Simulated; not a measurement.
# C_Mg (0) in a 72-atom cell of MgF2 (P4_2/mnm), part 2 of 2

How does the lattice of MgF2 (P4_2/mnm) respond to C_Mg at charge 0, and which states lie at the filling edge? The model is a cell of 72 host atoms with 1 Mg taken out and 1 C put in.

Plane-wave PAW DFT, PBEsol; relaxation and single points of a defect supercell.

So far. Step 2 (Relaxation, PBEsol): Among the atoms that came to bonding distance: F15–C68 1.45 Å (from 1.99); F34–C68 1.45 Å (from 2.00).

### Step 3. Levels and charges at this geometry

Level of this step: plane-wave PAW DFT, PBEsol; single point of a neutral defect supercell on the structure relaxed with PBEsol; PAW set soft_1.

Defect states can disperse in a cell of this size, so the energy is taken again at a 2×2×2 shifted mesh, on the relaxed structure. This run also reports how far each state near the gap is spread.

The sampling is now a 2×2×2 shifted mesh.

Contents of q0.point/input.yaml:

```yaml
crystal:
  checkpoint: "../q0.relax.run"
  host: checkpoint
basis:
  ecutwfc: 420
  xc_grid: 2
hamiltonian:
  xc: pbesol
  pseudopotentials: { kind: paw, paw: { folder: soft_1 }, xc_functional: pbe }
kpoints:
  mp_grid: { grid: [2, 2, 2], shift: [0.5, 0.5, 0.5] }
scf:
  occupations: { method: fermi_dirac, width: 0.01 }
  max_iter: 100
output:
  forces: true
  eigenvalues: true
  charged_corrections:
    epsilon: [2.03, 2.03, 2.06]
    static_epsilon: [5.73, 5.73, 4.84]
    defect_position: [0.5, 0.5, 0.666667]
  eigenstates: { localisation: true }
  populations: true
  band_densities: [{ bands: [v1, v1] }, { bands: [c1, c1] }]
  write_density: true
  write_potential: true
  volumetric_format: npy
checkpoint:
  read: "../q0.relax.run"
  write: "../q0.point.run"
  compress: false
  write_wavefunctions: false
  write_every: 100000
```

On the command line:

```console
> dft run input.yaml --threads 4 --pin off --max-ram 15073MiB --backend cpu --events-out ev --progress --plain --runs-dir out
```

Numbers of over 12 decimals in the logs are rounded to 6 here.

Output:

```text
[...]
crystal.checkpoint: the structure is that of <dir>, a `relax` run, at its step 14: its result, under pbesol at a charge of 0 e; 72 atoms read, 0 with a starting moment; crystal.structure_sha256 for this input is
[...]
Crystal: 72 atoms, lattice volume = 791.292 Å³
Basis set: ecut = 420 eV, 15483 PW (Γ), exchange–correlation on 128×128×128 points (8 copies of the dense FFT grid, shifted against one another)
Bands: 357, of which v1, the nominal top of the filled ones, is band 285 counted from 1 (284 counted from 0)
Symmetry: 1 space group operations
[...]
k-points: 4 of 8 (time reversal used)
[...]
Stability of the state it starts from, as read at its close in the unpolarized treatment: not read negative (Ritz values of 1 − χ₀K, real part plus size of imaginary part, from 1.1 to 1.4, by its mixing steps under no symmetry)
[...]
iter 1 solved again at ethr=3.44e-8 eV; its pass at ethr=3.10e-3 eV (dr2=1.96e-4 eV) is discarded
[...]
SCF iter   3: F=-82753.316522 eV  HF=-82753.316522 eV  |F-HF|=3.61e-8  |Δ(HF+E_count)|=   4.76e-7  Δρ=3.18e-6  dr2=3.41e-8  ethr=1.75e-11  ⟨swp⟩=11.0  Hψ=9097  notcnv=0
SCF 1 converged in 3 iterations: F = -82753.316522 eV  dr2 = 3.41e-8
[...]
SCF converged after 3 iterations
Free energy (F): -82753.316522 eV
[...]
Internal energy: -82753.316522 eV  (E = F + TS)
E sigma→0 (E₀):  -82753.316522 eV
Fermi energy:    6.020231 eV
[...]
--- Forces (eV/Å), atoms counted from 1 ---
  atom   1  Mg    -0.00252350     0.00110533    -0.00043937
  atom   2  Mg     0.00219818     0.00018482    -0.00183180
  [... 12 atoms left out ...]
  atom  15  F     -0.00586720    -0.01322924    -0.01292877
  [... 12 atoms left out ...]
  atom  28  F     -0.00730257    -0.00110362     0.00550546
  [... 4 atoms left out ...]
  atom  33  F     -0.00105510     0.00211205    -0.00148433
  atom  34  F     -0.00403937     0.00614149     0.00582970
  [... 13 atoms left out ...]
  atom  48  F     -0.00279406    -0.00267987     0.01215405
  [... 5 atoms left out ...]
  atom  54  F     -0.01602236     0.00972215    -0.00098785
  [... 1 atom left out ...]
  atom  56  Mg     0.01236782    -0.00225195    -0.00459170
  [... 5 atoms left out ...]
  atom  62  Mg     0.00730905    -0.00191934     0.00016721
  [... 5 atoms left out ...]
  atom  68  C      0.00910265     0.00606454     0.00682959
  [... 2 atoms left out ...]
  atom  71  F      0.00905485     0.00421143     0.00125329
  [... 1 atom left out ...]
  max |Σ_I F_I| component: 7.68e-5 eV/Å
--- Band table (eV) ---
[...]
[... further k-points left out ...]
--- Löwdin populations: 72 sites ---
  site symbol       q [e]
     0     Mg      8.3446
     1     Mg      8.3437
  [... 12 atoms left out ...]
    14      F      7.2915
  [... 12 atoms left out ...]
    27      F      7.7395
  [... 4 atoms left out ...]
    32      F      7.7762
    33      F      7.2883
  [... 13 atoms left out ...]
    47      F      7.7791
  [... 5 atoms left out ...]
    53      F      7.5855
  [... 1 atom left out ...]
    55     Mg      8.3490
  [... 5 atoms left out ...]
    61     Mg      8.3428
  [... 5 atoms left out ...]
    67      C      3.5434
  [... 2 atoms left out ...]
    70      F      7.7687
  [... 1 atom left out ...]
  spilling = 0.004348 (of n_electrons = 570.000000)
--- Band densities, each state counted as filled ---
  window                                       electrons  max residual (eV)  cut levels
  bands: [v1, v1]                               2.000000             1.5e-9           0
  bands: [c1, c1]                               2.000000             1.2e-4           0
```

It took 86 s on 4 threads of Arm Neoverse V1, shared host; peak memory 4.8 GiB; 5.7 min of CPU time.

Under PBEsol at a 2×2×2 shifted mesh the largest force component on this structure is 0.02 eV/Å.

From eigenstates.tsv, first k-point; energies on the run's zero. The participation number counts the atoms that a state is spread over, of 72; bands count from 0.

```
spin  band  energy (eV)  occupation  participation  largest share on  share
both   279        2.211        2.00            3.6               F28   0.46
both   280        2.431        2.00            3.3               F28   0.48
both   281        2.550        2.00            2.5               F48   0.61
both   282        2.618        2.00            2.7               F71   0.56
both   283        2.766        2.00            2.6               F48   0.55
both   284        4.289        2.00            3.9               C68   0.47
both   285        7.752        0.00            2.2               C68   0.65
both   286        9.568        0.00           63.5               C68   0.03
both   287       10.433        0.00           16.8               C68   0.18
both   288       10.668        0.00           23.4               C68   0.16
both   289       10.976        0.00           50.0               C68   0.07
```

Under PBEsol at the first k-point of a 2×2×2 shifted mesh, the highest filled state is spread over 4 of 72 atoms, and the lowest empty one, 3.46 eV above it, is spread over 2 of 72 atoms.

Löwdin populations of the atoms near the centre, and their excess over far atoms of the same element, which can also hold differences between inequivalent host sites (the log counts sites from 0):

```
atom  distance from the centre (Å)  electrons  excess
 C68                          0.45      3.543       -
 F34                          1.72      7.288  -0.488
 F15                          1.78      7.292  -0.485
 F54                          2.09      7.585  -0.191
 F71                          2.16      7.769  -0.008
 F28                          2.18      7.740  -0.037
 F48                          2.29      7.779   0.003
Mg62                          2.94      8.343  -0.001
```

Smooth density of the highest filled band in the ab plane at fractional z = 0.667, through the centre, with atoms of Mg and F and C within 0.45 Å of it.

Ten steps, logarithmic in the rise over the least value, from '_' (0.00 × 1e-1 Å⁻³) to '@' (9.80 × 1e-1 Å⁻³), each cell a mean:
```
____________________________________________________
____________________________________________________
____________________________________________....____
__________________________________________::::______
__________________________________________....______
__________________________________::::..____________
________________________________..++++--..__________
______________________________::**##**--..__________
________________________....__--####--..____________
____________________..--====::..--==..______________
____________________--**####**--____________________
__________________..==##@@@@%%==..__________________
____________________::**@@@@%%++::__________________
__________________--====##%%**==..__________________
______________..::**##----==--::____________________
______________::--==++::__....______________________
______________..::..________________________________
____________________________________________________
____________________________________________________
________....________________________________________
____________________________________________________
____________________________________________________
____________________________________________________
____________________________________________________
```
Columns run along a (9.3 Å), rows up along b (9.3 Å). Atoms in or near the plane, at fractional coordinates: Mg at (0.00, 0.01), F at (0.36, 0.37), F at (0.16, 0.16), Mg at (0.00, 0.50), F at (0.35, 0.85), F at (0.15, 0.65), Mg at (0.50, 0.00), F at (0.85, 0.35), F at (0.66, 0.15), C at (0.47, 0.48), F at (0.86, 0.86), F at (0.66, 0.67).

Smooth density of the lowest empty band in the ab plane at fractional z = 0.667, through the centre, with atoms of Mg and F and C within 0.45 Å of it.

Ten steps, logarithmic in the rise over the least value, from '0' (0.0 Å⁻³) to '9' (1.2 Å⁻³), each cell a mean:
```
00000000000000000000000000
00000000000000000000000000
00000000000000000000000000
00000000000000000000000000
00000000000000000000000000
00000000000000000000000000
00000000000000000000000000
00000000000000000000000000
00000000001111000000000000
00000000013442000000000000
00000000136774000000000000
00000000147995110000000000
00000000036885421000000000
00000001223345421000000000
00000002561034310000000000
00000001342001100000000000
00000000001000000000000000
00000000000000000000000000
00000000000000000000000000
00000000000000000000000000
00000000000000000000000000
00000000000000000000000000
00000000000000000000000000
00000000000000000000000000
```
Columns run along a (9.3 Å), rows up along b (9.3 Å). Atoms in or near the plane, at fractional coordinates: Mg at (0.00, 0.01), F at (0.36, 0.37), F at (0.16, 0.16), Mg at (0.00, 0.50), F at (0.35, 0.85), F at (0.15, 0.65), Mg at (0.50, 0.00), F at (0.85, 0.35), F at (0.66, 0.15), C at (0.47, 0.48), F at (0.86, 0.86), F at (0.66, 0.67).

Valence density in the ab plane at fractional z = 0.667, through the centre, with atoms of Mg and F and C within 0.45 Å of it. It is the smooth field of the valence electrons, not physical close to the nuclei.

Ten steps, logarithmic in the rise over the least value, from '_' (0 e/Å³) to '@' (24 e/Å³), each cell a mean:
```
%%++..____________....--##%%**..____________....::##
::..__________..----::..::--::__________..--==--::::
____________..--**##++::..______________--**##**--..
____________..==##%%**--..____________..--##%%##--..
____________..--++**==::______________..::==**==::__
______..........::::::__________..::::....::::..____
____::==++--..________________::++**++::..__________
__..==####++::______________..--##%%##--..__________
__..==##%%++::________________--**##**--..__________
....--==++--..__________....__..--==--..__________..
##==........________..::::::..__....____________::**
@@**..______________..--====::..________________==@@
%%++..__________..::::--====::..____________....--##
--..__________..--++==------::__________..------..--
______________::++##**==::..__________..--**##++::..
______________::++##**--..____________..==##%%**--..
______________..--====::______________..--++**++::__
______..::..______....__________......__..::--::..__
____::==++==::________________::--==--..____________
__..--##%%**--..____________..--**##**::____________
__..--**%%**--..____________..==##%%**--____________
....::--==--..____________....--++++==::__________..
##++........__________..++**==..::::..__________::**
@@##::________________--%%@@##::________________==%%
```
Columns run along a (9.3 Å), rows up along b (9.3 Å). Atoms in or near the plane, at fractional coordinates: Mg at (0.00, 0.01), F at (0.36, 0.37), F at (0.16, 0.16), Mg at (0.00, 0.50), F at (0.35, 0.85), F at (0.15, 0.65), Mg at (0.50, 0.00), F at (0.85, 0.35), F at (0.66, 0.15), C at (0.47, 0.48), F at (0.86, 0.86), F at (0.66, 0.67).

From the caveats of place-levels on the PBEsol run of this state at a 2×2×2 shifted mesh, each cut to its opening words:

- charge 0: its alignment with the host at atomic sites is doubtful: the mean over the far sites moves by +0.0793 eV from their farther parts to their nearer, more than [...]
- charge 0: the far atoms show a dipole or second moment of the defect's charge, for which the correction takes or leaves out 0.098 eV: further moments aren't read, and [...]
- charge 0: its displacements don't fall off away from the defect: farther atoms stand 0.039 Å off the host's places

### Step 4. Outcome

| Property | Result |
| --- | --- |
| charge | 0 |
| total moment | none, the run has no spin polarisation |
| energy gained in the first finished relaxation of this state as set up | 1.33 eV, from the randomly displaced start |
| largest displacement from the ideal sites | 0.45 Å |
| neighbours of C68 | F 1.45, F 1.45, F 1.90, F 2.39, F 2.50, F 2.57 Å |
| move of C68 off its site | 0.45 Å |
| highest filled state at the first k-point | spread over 4 of 72 atoms |
| lowest empty state at the first k-point | 3.46 eV above it, spread over 2 of 72 atoms |

At charge 0 the cell relaxes by 1.33 eV from its start (a figure that depends in part on that start) in its first finished relaxation; after the last one (PBEsol) atoms stand up to 0.45 Å from the ideal sites; at the first k-point the highest filled state is spread over 4 of 72 atoms and the lowest empty one lies 3.46 eV above it. place-levels (PBEsol) holds charge 0 at 0 μB, and puts (+1/0) at 3.15 eV and (0/−1) at 5.05 eV above the valence top, with a gap of 6.89 eV. The energy fell by 1.328 eV from the randomly displaced start; against the sites as typed, C68 ends farthest off, by 0.45 Å, once the mean shift is taken out. Keep in mind: PBEsol makes the gap too small and tends to spread out bound carriers.

[Logs are printed without paths, hosts, clocks, repeated set-up lines and the standing remarks that a program may print on its own settings, such as how far it seeks lower states.]

[Hosts, paths, dates, database ids (printed as entryN), source tags and the programs' standing remarks are cut or masked in the printed files.]

[A defect's name tells the site on which it was built; relaxed atoms can leave that site.]

[For some hosts the program warned that the k-mesh of the response run may be too coarse for force constants and the static dielectric constant; such warnings are not shown here.]
